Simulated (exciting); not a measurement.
## F K-edge absorption of BeF2, all-electron BSE

Wanted: the near-edge spectrum and the bound core excitons at the F K edge of BeF2.

Program: exciting sodium. Level of theory: X-ray absorption, core-level Bethe-Salpeter equation, exchange and statically screened direct term, Tamm-Dancoff, all-electron LAPW+lo LDA. Results are calculated unless marked as measured.

## 1. Starting point

It takes space group P6_222 (No. 180, hexagonal). Conventional cell: a = 4.900 Å, b = 4.900 Å, c = 5.380 Å, α = 90.00°, β = 90.00°, γ = 120.00°. Nearest to F lie 2 Be at 1.55 Å. Be has 4 F at 1.55 Å nearest. Farther neighbours and most contacts between anions are not listed.

Structure file:

```xyz
9
Lattice="4.9000 0.0000 0.0000 -2.4500 4.2435 0.0000 0.0000 0.0000 5.3800" Properties=species:S:1:pos:R:3 pbc="T T T"
F     1.5509    0.8954    0.8967
F    -0.8992    3.3481    4.4833
F     2.4500    2.4528    2.6900
F     0.8991    3.3481    0.8967
F     3.3492    0.8954    4.4833
F     0.0000    1.7908    2.6900
Be   -1.2250    2.1218    3.5867
Be    1.2250    2.1218    1.7933
Be    2.4500    0.0000    0.0000
```

Differences between curves are given as r.m.s. difference over r.m.s. height.

## 2. The self-consistent potential

The species files are the program's own, with muffin-tin radii set in the input.

The input, input.xml:

```
<input>
  <title>BeF2</title>
  <structure speciespath="." autormt="false" epslat="1.0e-5">
    <crystal>
      <basevect>9.2596580090 0.0000000000 0.0000000000</basevect>
      <basevect>-4.6298290045 8.0190990660 0.0000000000</basevect>
      <basevect>0.0000000000 0.0000000000 10.1667265486</basevect>
    </crystal>
    <species speciesfile="F.xml" rmt="1.424">
      <atom coord="0.4220000000 0.2110000000 0.1666666667"/>
      <atom coord="0.2110000000 0.7890000000 0.8333333333"/>
      <atom coord="0.7890000000 0.5780000000 0.5000000000"/>
      <atom coord="0.5780000000 0.7890000000 0.1666666667"/>
      <atom coord="0.7890000000 0.2110000000 0.8333333333"/>
      <atom coord="0.2110000000 0.4220000000 0.5000000000"/>
    </species>
    <species speciesfile="Be.xml" rmt="1.424">
      <atom coord="0.0000000000 0.5000000000 0.6666666667"/>
      <atom coord="0.5000000000 0.5000000000 0.3333333333"/>
      <atom coord="0.5000000000 0.0000000000 0.0000000000"/>
    </species>
  </structure>
  <groundstate do="fromscratch" xctype="LDA_PW" ngridk="3 3 3" rgkmax="6.5" gmaxvr="14" nempty="8" swidth="0.001" maxscl="100" epsengy="1e-5"/>
</input>
```

The run is started by

```
$ OMP_NUM_THREADS=1 mpirun -n 2 exciting
```

Log:

```text
EXCITING SODIUM started
********************************************************************************
* Ground-state run starting from atomic densities                              *
********************************************************************************
+ Starting initialization                                                      +
 Lattice vectors (cartesian) :
      9.2596580090      0.0000000000      0.0000000000
     -4.6298290045      8.0190990660      0.0000000000
      0.0000000000      0.0000000000     10.1667265486
 Reciprocal lattice vectors (cartesian) :
      0.6785547912      0.3917637914     -0.0000000000
      0.0000000000      0.7835275828      0.0000000000
      0.0000000000     -0.0000000000      0.6180145868
 Unit cell volume                           :     754.9212812097
 Brillouin zone volume                      :       0.3285775876
 Species :    1 (F)
     parameters loaded from                 :    F.xml
     name                                   :    fluorine
     nuclear charge                         :      -9.00000000
     electronic charge                      :       9.00000000
     atomic mass                            :   34631.97043000
     muffin-tin radius                      :       1.42400000
     # of radial points in muffin-tin       :     250
     atomic positions (lattice) :
       1 :   0.42200000  0.71100000  0.50000000
       2 :   0.21100000  0.28900000  0.16666667
       3 :   0.78900000  0.07800000  0.83333333
       4 :   0.57800000  0.28900000  0.50000000
       5 :   0.78900000  0.71100000  0.16666667
       6 :   0.21100000  0.92200000  0.83333333
 Species :    2 (Be)
     parameters loaded from                 :    Be.xml
     name                                   :    beryllium
     nuclear charge                         :      -4.00000000
     electronic charge                      :       4.00000000
     atomic mass                            :   16428.20279000
     muffin-tin radius                      :       1.42400000
     # of radial points in muffin-tin       :     250
     atomic positions (lattice) :
       1 :   0.00000000  0.00000000  0.00000000
       2 :   0.50000000  0.00000000  0.66666667
       3 :   0.50000000  0.50000000  0.33333333
 Total number of atoms per unit cell        :       9
 Spin treatment                             :    spin-unpolarised
 Number of Bravais lattice symmetries       :      24
 Number of crystal symmetries               :      12
 k-point grid                               :       3    3    3
 Total number of k-points                   :       6
 k-point set is reduced with crystal symmetries
 R^MT_min * |G+k|_max (rgkmax)              :       6.50000000
 Species with R^MT_min                      :       1 (F)
 Maximum |G+k| for APW functions            :       4.56460674
 Maximum |G| for potential and density      :      14.00000000
 G-vector grid sizes                        :      45    45    48
 Total number of G-vectors                  :   35055
 Maximum angular momentum used for
     APW functions                          :       8
     computing H and O matrix elements      :       8
     potential and density                  :       8
     inner part of muffin-tin               :       2
 Total nuclear charge                       :     -66.00000000
 Total electronic charge                    :      66.00000000
 Total core charge                          :      18.00000000
 Total valence charge                       :      48.00000000
 Number of empty states                     :       8
 Total number of valence states             :      33
 Maximum Hamiltonian size                   :    1248
 Maximum number of plane-waves              :    1215
 Total number of local-orbitals             :      33
 Exchange-correlation type                  :       3
     Perdew-Wang, Phys. Rev. B 45, 13244 (1992)
 Smearing scheme                            :    Gaussian
 Smearing width                             :       0.00100000
 Using multisecant Broyden potential mixing
+ Ending initialization                                                        +
********************************************************************************
* Groundstate module started                                                   *
********************************************************************************
 Output level for this task is set to normal
+ Self-consistent loop started                                                 +
 Density and potential initialised from atomic data
+ SCF iteration number :    1                                                  +
 Total energy                               :      -653.38388078
 _______________________________________________________________
 Fermi energy                               :        -0.04792699
 Kinetic energy                             :       632.84570970
 Coulomb energy                             :     -1217.85552267
 Exchange energy                            :       -63.67173864
 Correlation energy                         :        -4.70232916
 DOS at Fermi energy (states/Ha/cell)       :         0.00000000
 Electron charges :
     core                                   :        18.00000000
     core leakage                           :         0.02621682
     valence                                :        48.00000000
     interstitial                           :        10.84567245
     charge in muffin-tin spheres :
                  atom     1     F          :         7.98853851
                  atom     2     F          :         7.98853851
                  atom     3     F          :         7.98853851
                  atom     4     F          :         7.98853851
                  atom     5     F          :         7.98853851
                  atom     6     F          :         7.98853851
                  atom     7    Be          :         2.40769884
                  atom     8    Be          :         2.40769884
                  atom     9    Be          :         2.40769884
     total charge in muffin-tins            :        55.15432755
     total charge                           :        66.00000000
 Estimated fundamental gap                  :         0.35535420
        valence-band maximum at    4      0.0000  0.0000  0.3333
     conduction-band minimum at    1      0.0000  0.0000  0.0000
[... further iterations ...]
| Convergence targets achieved. Performing final SCF iteration                 +
 Total energy                               :      -640.51915256
 _______________________________________________________________
 Fermi energy                               :        -0.00003095
 Kinetic energy                             :       637.81123488
 Coulomb energy                             :     -1211.01441387
 Exchange energy                            :       -62.65367429
 Correlation energy                         :        -4.66229927
 DOS at Fermi energy (states/Ha/cell)       :         0.00000000
 Electron charges :
     core                                   :        18.00000000
     core leakage                           :         0.02559246
     valence                                :        48.00000000
     interstitial                           :        11.93365708
     charge in muffin-tin spheres :
                  atom     1     F          :         7.78467445
                  atom     2     F          :         7.78467445
                  atom     3     F          :         7.78467445
                  atom     4     F          :         7.78467445
                  atom     5     F          :         7.78467445
                  atom     6     F          :         7.78467445
                  atom     7    Be          :         2.45276541
                  atom     8    Be          :         2.45276541
                  atom     9    Be          :         2.45276541
     total charge in muffin-tins            :        54.06634292
     total charge                           :        66.00000000
 Estimated fundamental gap                  :         0.28783017
        valence-band maximum at    4      0.0000  0.0000  0.3333
     conduction-band minimum at    1      0.0000  0.0000  0.0000
+ Self-consistent loop stopped                                                 +
 STATE.OUT is written
********************************************************************************
* Groundstate module stopped                                                   *
********************************************************************************
 Total time spent (seconds)                 :       133.32
| EXCITING SODIUM stopped                                                      =
```

It took 2.2 min on 2 MPI ranks of Arm Neoverse V2, shared host.

The mesh shows a gap of 7.83 eV. Core levels (Dirac, from the valence top):

```
atom  level  energy (eV)
   F  1s1/2       -647.1
  Be  1s1/2        -94.1
```

## 3. A richer basis for the empty states

Each species file gets more local orbitals, built from u and its energy derivative at 0.15 Ha and u at 0.9 Ha.

input.xml is that of step 2.

The input, SPECIES.xml, added lines:

```
<lo l="L">  <!-- L = 0, 1, 2 -->
  <wf matchingOrder="0" trialEnergy="0.1500" searchE="false"/>
  <wf matchingOrder="1" trialEnergy="0.1500" searchE="false"/>
  <wf matchingOrder="0" trialEnergy="0.9000" searchE="false"/>
</lo>
```

The run is started by

```
$ OMP_NUM_THREADS=1 mpirun -n 2 exciting
```

Log:

```text
EXCITING SODIUM started
********************************************************************************
* Ground-state run starting from atomic densities                              *
********************************************************************************
+ Starting initialization                                                      +
[... lattice and species ...]
 Spin treatment                             :    spin-unpolarised
 Number of Bravais lattice symmetries       :      24
[...]
total charge in muffin-tins            :        56.84371551
     total charge                           :        66.00000000
+ Self-consistent loop stopped                                                 +
 STATE.OUT is written
********************************************************************************
* Groundstate module stopped                                                   *
********************************************************************************
 Total time spent (seconds)                 :       222.16
| EXCITING SODIUM stopped                                                      =
[key lines of the parts left out:]
Total energy                               :      -654.11085958
Fermi energy                               :        -0.25704534
```

It took 3.7 min on 2 MPI ranks.

Against the first ground state the total energy moves by -41094 meV an atom and the gap by -7.83 eV. That is too much for a mere gain of freedom: a spurious state has entered, so the shipped basis is kept.

(Part 1 of 3 ends here.)

[Banner, clock and machine lines of the logs are left out without a mark of their own.]

[Logs are printed without paths, hosts, clocks, repeated set-up lines and the standing remarks that a program may print on its own settings, such as how far it seeks lower states.]

[Hosts, paths, dates, database ids (printed as entryN), source tags and the programs' standing remarks are cut or masked in the printed files.]
